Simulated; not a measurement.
## One crystal, many levels of theory: ZrSe2 (P-3m1)

Aim: the gap of ZrSe2 (P-3m1) at several levels of theory on one structure, with the time that each takes.

Method: density functionals, hybrids and G0W0, plane waves, PAW.

**Experimental background.**

- Gap 1.2 eV: fundamental indirect gap, quoted from earlier experiment; bulk crystal (quoted in “Stress-Tuned Optical Transitions in Layered 1T-MX2 (M= Hf, Zr, Sn; X= S, Se) Crystals”, 2022, arxiv:2210.12074).

Report form: the programs' logs are mostly left out.

In doubt: masses and optical values from hybrid runs of this build are listed as unsure (steps 8, 9), which bears on the screening that GW takes from such a start.

## (1) Set-up

The structure is trigonal, space group P-3m1 (No. 164). Conventional cell: a = 3.766 Å, b = 3.766 Å, c = 6.150 Å, α = 90.00°, β = 90.00°, γ = 120.00°. Nearest to Zr lie 6 Se at 2.69 Å. Se has 3 Zr at 2.69 Å nearest. Farther neighbours and most contacts between anions are not listed.

Geometry: measured lattice cell, ions relaxed with PBE; the structure entry is the Materials Project's. The runs that relaxed it are not among those shown.

The logs state that the PAW files were generated under PBE.

## (2) LDA on the 12×12×4 mesh

This step: DFT, LDA, plane waves, PAW; PAW set soft_1.

Input file input.yaml:

```yaml
crystal:
  lattice:
    - [3.766, 0.0, 0.0]
    - [-1.883, 3.261452, 0.0]
    - [0.0, 0.0, 6.15]
  atoms:
    - { symbol: Zr, position: [0.0, 0.0, 0.0] }
    - { symbol: Se, position: [0.6666666667, 0.3333333333, 0.7419461872] }
    - { symbol: Se, position: [0.3333333333, 0.6666666667, 0.2580538128] }
kpoints:
  mp_grid: { grid: [12, 12, 4] }
  band_path:
    path:
      - [0.0, 0.0, 0.0]
      - [0.49999998, 3.0e-08, 0.0]
      - [0.33333332, 0.33333337, 0.0]
      - [0.0, 0.0, 0.5]
      - [0.49999998, 3.0e-08, 0.5]
      - [0.33333332, 0.33333337, 0.5]
    npoints: 1
hamiltonian:
  xc: lda
  pseudopotentials: { kind: paw, paw: { folder: soft_1 }, xc_functional: pbe }
scf:
  occupations: { method: fixed }
  n_extra_bands: 5
output:
  eigenvalues: true
  write_density: true
  write_potential: true
  elf: true
  volumetric_format: npy
```

The run is started by

```bash
dft run input.yaml --threads 3 --pin off --max-ram 92160MiB --backend cuda --events-out ev --progress --plain --runs-dir out --devices 1 --max-vram 13GiB
```

The job ended after 7.9 s (1 × NVIDIA H100 80GB HBM3 (shared by 6 runs) with 3 threads of AMD EPYC 7R13 (Zen 3), shared host; peak memory 0.94 GiB; 4.9 s of CPU time).

This step gave:

- gap: 0.1312 eV
- valence top at: Γ
- conduction bottom at: L
- least direct gap: 0.9714 eV

Over mesh and listed points the gap is 0.131 eV, from k = Γ to k = (0.500, 0.000, 0.500). The least direct gap found is 0.971 eV, at k = Γ. The program's warnings for this run: metallic iterate.

## (3) PBE on the 12×12×4 mesh

Levels along a band path and on the mesh show where this functional puts the band edges.

This step: DFT, PBE, plane waves, PAW; PAW set soft_1.

input.yaml, the sections that differ from step 2:

```yaml
kpoints:
  mp_grid: { grid: [12, 12, 4] }
  band_path:
    path:
      - [[0.0, 0.0, 0.0], [0.49999998, 3.0e-08, 0.0], [0.33333332, 0.33333337, 0.0], [0.0, 0.0, 0.0], [0.0, 0.0, 0.5], [0.49999998, 3.0e-08, 0.5], [0.33333332, 0.33333337, 0.5], [0.0, 0.0, 0.5]]
      - [[0.49999998, 3.0e-08, 0.5], [0.49999998, 3.0e-08, 0.0]]
      - [[0.33333332, 0.33333337, 0.5], [0.33333332, 0.33333337, 0.0]]
    npoints: 10
hamiltonian:
  xc: pbe
  pseudopotentials: { kind: paw, paw: { folder: soft_1 } }
scf:
  occupations: { method: fermi_dirac, width: 0.02 }
  n_extra_bands: 5
# crystal, output: as in step 2
```

The job ended after 8.3 s (1 × NVIDIA H100 80GB HBM3 (shared by 6 runs) with 3 threads; peak memory 0.94 GiB).

Numbers from this step:

```yaml
filled_bands: 22
gap: 0.2121 eV
valence_top_at: Γ
conduction_bottom_at: L
least_direct_gap: 1.044 eV
```

Over mesh and path the gap is 0.212 eV, from k = Γ to k = (0.500, 0.000, 0.500). The least direct gap found is 1.044 eV, at k = Γ. PBE against LDA: 0.212 − 0.131 = +0.081 eV. The runs also differ in occupations, so how much of this comes from the functional alone is not known.

## (4) PBE+SOC on the 12×12×4 mesh

This run has two-component orbitals with spin-orbit coupling.

This step: DFT, PBE with spin-orbit coupling, plane waves, PAW; PAW set soft_1.

input.yaml, the sections that differ from step 3:

```yaml
kpoints:
  mp_grid: { grid: [12, 12, 4] }
  band_path:
    path:
      - [0.0, 0.0, 0.0]
      - [0.49999998, 3.0e-08, 0.0]
      - [0.33333332, 0.33333337, 0.0]
      - [0.0, 0.0, 0.5]
      - [0.49999998, 3.0e-08, 0.5]
      - [0.33333332, 0.33333337, 0.5]
    npoints: 1
hamiltonian:
  xc: pbe
  pseudopotentials: { kind: paw_fr, paw: { folder: soft_1 } }
scf:
  occupations: { method: fermi_dirac, width: 0.02 }
  n_extra_bands: 10
magnetization:
  noncollinear: true
  spin_orbit: true
# crystal, output: as in step 3
```

The job ended after 16 s (1 × NVIDIA H100 80GB HBM3 (shared by 6 runs) with 3 threads; peak memory 1.1 GiB; 31 s of CPU time).

Numbers from this step:

| Property | Result |
| --- | --- |
| gap | 0.07008 eV |
| valence top at | Γ |
| conduction bottom at | L |
| least direct gap | 0.8934 eV |

Over mesh and listed points the gap is 0.070 eV, from k = Γ to k = (0.500, 0.000, 0.500). The least direct gap found is 0.893 eV, at k = Γ. A gap this narrow can be one between bands that have crossed; their order was not checked. It is no wider than five times the smearing of 0.02 eV. PBE+SOC against PBE: 0.070 − 0.212 = −0.142 eV, with the same mesh, set of files (read in its fully relativistic form for the spin-orbit run) and cutoff, and both edges at the same k points. The spin-orbit run sees mesh and listed points alone, so its gap is an upper bound: the coupling can move an edge off these points, and the change over the zone, its sign included where it is small, is not known. The order of the bands was not checked, so with a gap cut this far they may have crossed.

## (5) HSE06 on the 6×6×2 mesh

HSE06 mixes in a quarter of exact exchange at short range.

This step: DFT, HSE06, plane waves, PAW; PAW set soft_1.

Input file input.yaml:

```yaml
crystal:
  lattice:
    - [3.766, 0.0, 0.0]
    - [-1.883, 3.261452, 0.0]
    - [0.0, 0.0, 6.15]
  atoms:
    - { symbol: Zr, position: [0.0, 0.0, 0.0] }
    - { symbol: Se, position: [0.6666666667, 0.3333333333, 0.7419461872] }
    - { symbol: Se, position: [0.3333333333, 0.6666666667, 0.2580538128] }
kpoints:
  mp_grid: { grid: [6, 6, 2] }
  band_path:
    path:
      - [0.0, 0.0, 0.0]
      - [0.49999998, 3.0e-08, 0.0]
      - [0.33333332, 0.33333337, 0.0]
      - [0.0, 0.0, 0.5]
      - [0.49999998, 3.0e-08, 0.5]
      - [0.33333332, 0.33333337, 0.5]
    npoints: 1
hamiltonian:
  xc: hse06
  pseudopotentials: { kind: paw, paw: { folder: soft_1 } }
scf:
  occupations: { method: fixed }
  n_extra_bands: 5
output:
  eigenvalues: true
```

The job ended after 18 s (1 × NVIDIA H100 80GB HBM3 (shared by 6 runs) with 3 threads; peak memory 1.3 GiB).

This step gave:

```
gap                     : 0.8483 eV
valence top at          : Γ
conduction bottom at    : L
least direct gap        : 1.777 eV
exact-exchange fraction : 0.25
```

Over mesh and listed points the gap is 0.848 eV, from k = Γ to k = (0.500, 0.000, 0.500). The least direct gap found is 1.777 eV, at k = Γ. HSE06 against LDA: 0.848 − 0.131 = +0.717 eV. The runs also differ in mesh (12×12×4 and 6×6×2), so how much of this comes from the functional alone is not known. The program's warnings for this run: metallic iterate.

## (6) PBE0 on the 6×6×2 mesh

PBE0 mixes in a quarter of exact exchange at all distances.

This step: DFT, PBE0, plane waves, PAW; PAW set soft_1.

Changes to input.yaml since step 5:

```diff
@@ -21,3 +21,3 @@
 hamiltonian:
-  xc: hse06
+  xc: pbe0
   pseudopotentials: { kind: paw, paw: { folder: soft_1 } }
@@ -28 +28,5 @@
   eigenvalues: true
+  write_density: true
+  write_potential: true
+  elf: true
+  volumetric_format: npy
```

It took 23 s on 1 × NVIDIA H100 80GB HBM3 (shared by 6 runs) with 3 threads; peak memory 1.3 GiB; 23 s of CPU time.

This step gave:

* gap: 1.506 eV
* valence top at: Γ
* conduction bottom at: L
* least direct gap: 2.439 eV
* exact-exchange fraction: 0.25

Over mesh and listed points the gap is 1.506 eV, from k = Γ to k = (0.500, 0.000, 0.500). The least direct gap found is 2.439 eV, at k = Γ. PBE0 against HSE06: 1.506 − 0.848 = +0.658 eV, with the same mesh, files and cutoff, and both edges at the same k points. The program's warnings for this run: metallic iterate.

## (7) G0W0@PBE, 6×6×4 mesh, 485 empty bands, screening to 200 eV, PAW set soft_1 files

G0W0 replaces the xc potential by a self-energy built once from the orbitals of the start. Levels are corrected in the window of bands that the input names, at points of the mesh.

This step: G0W0 on PBE, plane waves, PAW; PAW set soft_1.

Input file input.yaml:

```yaml
crystal:
  lattice:
    - [3.766, 0.0, 0.0]
    - [-1.883, 3.261452, 0.0]
    - [0.0, 0.0, 6.15]
  atoms:
    - { symbol: Zr, position: [0.0, 0.0, 0.0] }
    - { symbol: Se, position: [0.6666666667, 0.3333333333, 0.7419461872] }
    - { symbol: Se, position: [0.3333333333, 0.6666666667, 0.2580538128] }
kpoints:
  mp_grid: { grid: [6, 6, 4] }
hamiltonian:
  xc: pbe
  pseudopotentials: { kind: paw, paw: { folder: soft_1 } }
scf:
  occupations: { method: fixed }
gw:
  n_empty_bands: 485
  ecut_chi: 200.0
  qp_bands: [v2, c2]
  qp_kpoints: band_edges
  screening: { model: contour_deformation }
```

Wall time 65 s (1 × NVIDIA H100 80GB HBM3 (shared by 6 runs) with 3 threads); peak memory 2.4 GiB.

This step gave:

```yaml
bands_summed: 507
rpa_eps_infinity_on_this_mesh_eigenvalues: 8.175, 23.29, 23.29
plane_waves_in_the_screening_matrix: 525
g0w0_gap_over_the_corrected_points: 0.9461 eV
k_of_the_valence_top: 0, 0, 0
k_of_the_conduction_bottom: 0, -0.5, -0.5
starting_gap_on_the_mesh: 0.1989 eV
z_at_the_valence_top: 0.7382
z_at_the_conduction_bottom: 0.7327
least_direct_g0w0_gap_over_the_corrected_points: 1.891 eV
```

Over 16 of 24 irreducible mesh points the G0W0 gap is 0.946 eV, from k = Γ to k = (0.000, -0.500, -0.500). The PBE gap of this run on the mesh is 0.199 eV. The two states that bound the G0W0 gap lie that far apart at the start, so the correction of the gap is 0.946 − 0.199 = +0.747 eV. The program's warnings for this run: metallic iterate.

## (8) G0W0@HSE06, 6×6×4 mesh, 225 empty bands, screening to 120 eV, PAW set soft_1 files

This step: G0W0 on HSE06, plane waves, PAW; PAW set soft_1.

Changes to input.yaml since step 7:

```diff
@@ -12,3 +12,3 @@
 hamiltonian:
-  xc: pbe
+  xc: hse06
   pseudopotentials: { kind: paw, paw: { folder: soft_1 } }
@@ -17,4 +17,4 @@
 gw:
-  n_empty_bands: 485
-  ecut_chi: 200.0
+  n_empty_bands: 225
+  ecut_chi: 120
   qp_bands: [v2, c2]
```

It took 97 s on 1 × NVIDIA H100 80GB HBM3 (shared by 6 runs) with 3 threads; peak memory 1.9 GiB; 2.3 min of CPU time.

Numbers from this step:

```
bands summed                                    : 247
RPA ε∞ on this mesh (eigenvalues)               : 5.753, 12.28, 12.28
plane waves in the screening matrix             : 233
G0W0 gap over the corrected points              : 1.074 eV
k of the valence top                            : 0, 0, 0
k of the conduction bottom                      : 0, -0.5, -0.5
starting gap on the mesh                        : 0.8447 eV
Z at the valence top                            : 0.7741
Z at the conduction bottom                      : 0.7704
least direct G0W0 gap over the corrected points : 2.031 eV
```

Over 15 of 24 irreducible mesh points the G0W0 gap is 1.074 eV, from k = Γ to k = (0.000, -0.500, -0.500). The HSE06 gap of this run on the mesh is 0.845 eV. The two states that bound the G0W0 gap lie that far apart at the start, so the correction of the gap is 1.074 − 0.845 = +0.229 eV. G0W0@HSE06 against G0W0@PBE with 247 bands (a further run, in the table below): 1.074 − 0.889 = +0.185 eV, with the same mesh, files and cutoffs, and both edges at the same k points. The program's warnings for this run: metallic iterate.

## (9) G0W0@PBE0, 6×6×4 mesh, 225 empty bands, screening to 120 eV, PAW set soft_1 files

This step: G0W0 on PBE0, plane waves, PAW; PAW set soft_1.

Changes to input.yaml since step 8:

```diff
@@ -12,3 +12,3 @@
 hamiltonian:
-  xc: hse06
+  xc: pbe0
   pseudopotentials: { kind: paw, paw: { folder: soft_1 } }
```

Wall time 56 s (1 × NVIDIA H100 80GB HBM3 (shared by 6 runs) with 3 threads); peak memory 1.9 GiB.

Numbers from this step:

```yaml
bands_summed: 247
rpa_eps_infinity_on_this_mesh_eigenvalues: 5.121, 9.752, 9.752
plane_waves_in_the_screening_matrix: 233
g0w0_gap_over_the_corrected_points: 1.257 eV
k_of_the_valence_top: 0, 0, 0
k_of_the_conduction_bottom: 0, -0.5, -0.5
starting_gap_on_the_mesh: 1.484 eV
z_at_the_valence_top: 0.7925
z_at_the_conduction_bottom: 0.7892
least_direct_g0w0_gap_over_the_corrected_points: 2.234 eV
```

Over 15 of 24 irreducible mesh points the G0W0 gap is 1.257 eV, from k = Γ to k = (0.000, -0.500, -0.500). The PBE0 gap of this run on the mesh is 1.484 eV. The two states that bound the G0W0 gap lie that far apart at the start, so the correction of the gap is 1.257 − 1.484 = −0.227 eV. G0W0@PBE0 against G0W0@HSE06 with 247 bands: 1.257 − 1.074 = +0.183 eV, with the same mesh, files and cutoffs, and both edges at the same k points. The program's warnings for this run: coarse exchange mesh; metallic iterate.

[end of part 1 of 2]

[Paths, hosts, dates, memory and timing lines, banners, echoed tables and standing remarks are left out of the program output.]

[Logs are printed without paths, hosts, clocks, repeated set-up lines and the standing remarks that a program may print on its own settings, such as how far it seeks lower states.]

[Runs of the session that timed out or met a known fault of the program may be left out.]

[Cells called generated may have been cut or substituted from an entry of the Crystallography Open Database or the Materials Project.]

[Hosts, paths, dates, database ids (printed as entryN), source tags and the programs' standing remarks are cut or masked in the printed files.]

[Where an RPA ε∞ is given, it is that of the G0W0 mesh and is not shown converged in it. Names of k-points follow the symmetry that the program found, which can be lower than the space group named. Band edges on a path are those of the sampled points; other points can move an edge, and change direct to indirect where valleys lie close.]

[Hybrid gaps are those of their k-mesh and are not shown converged in it.]
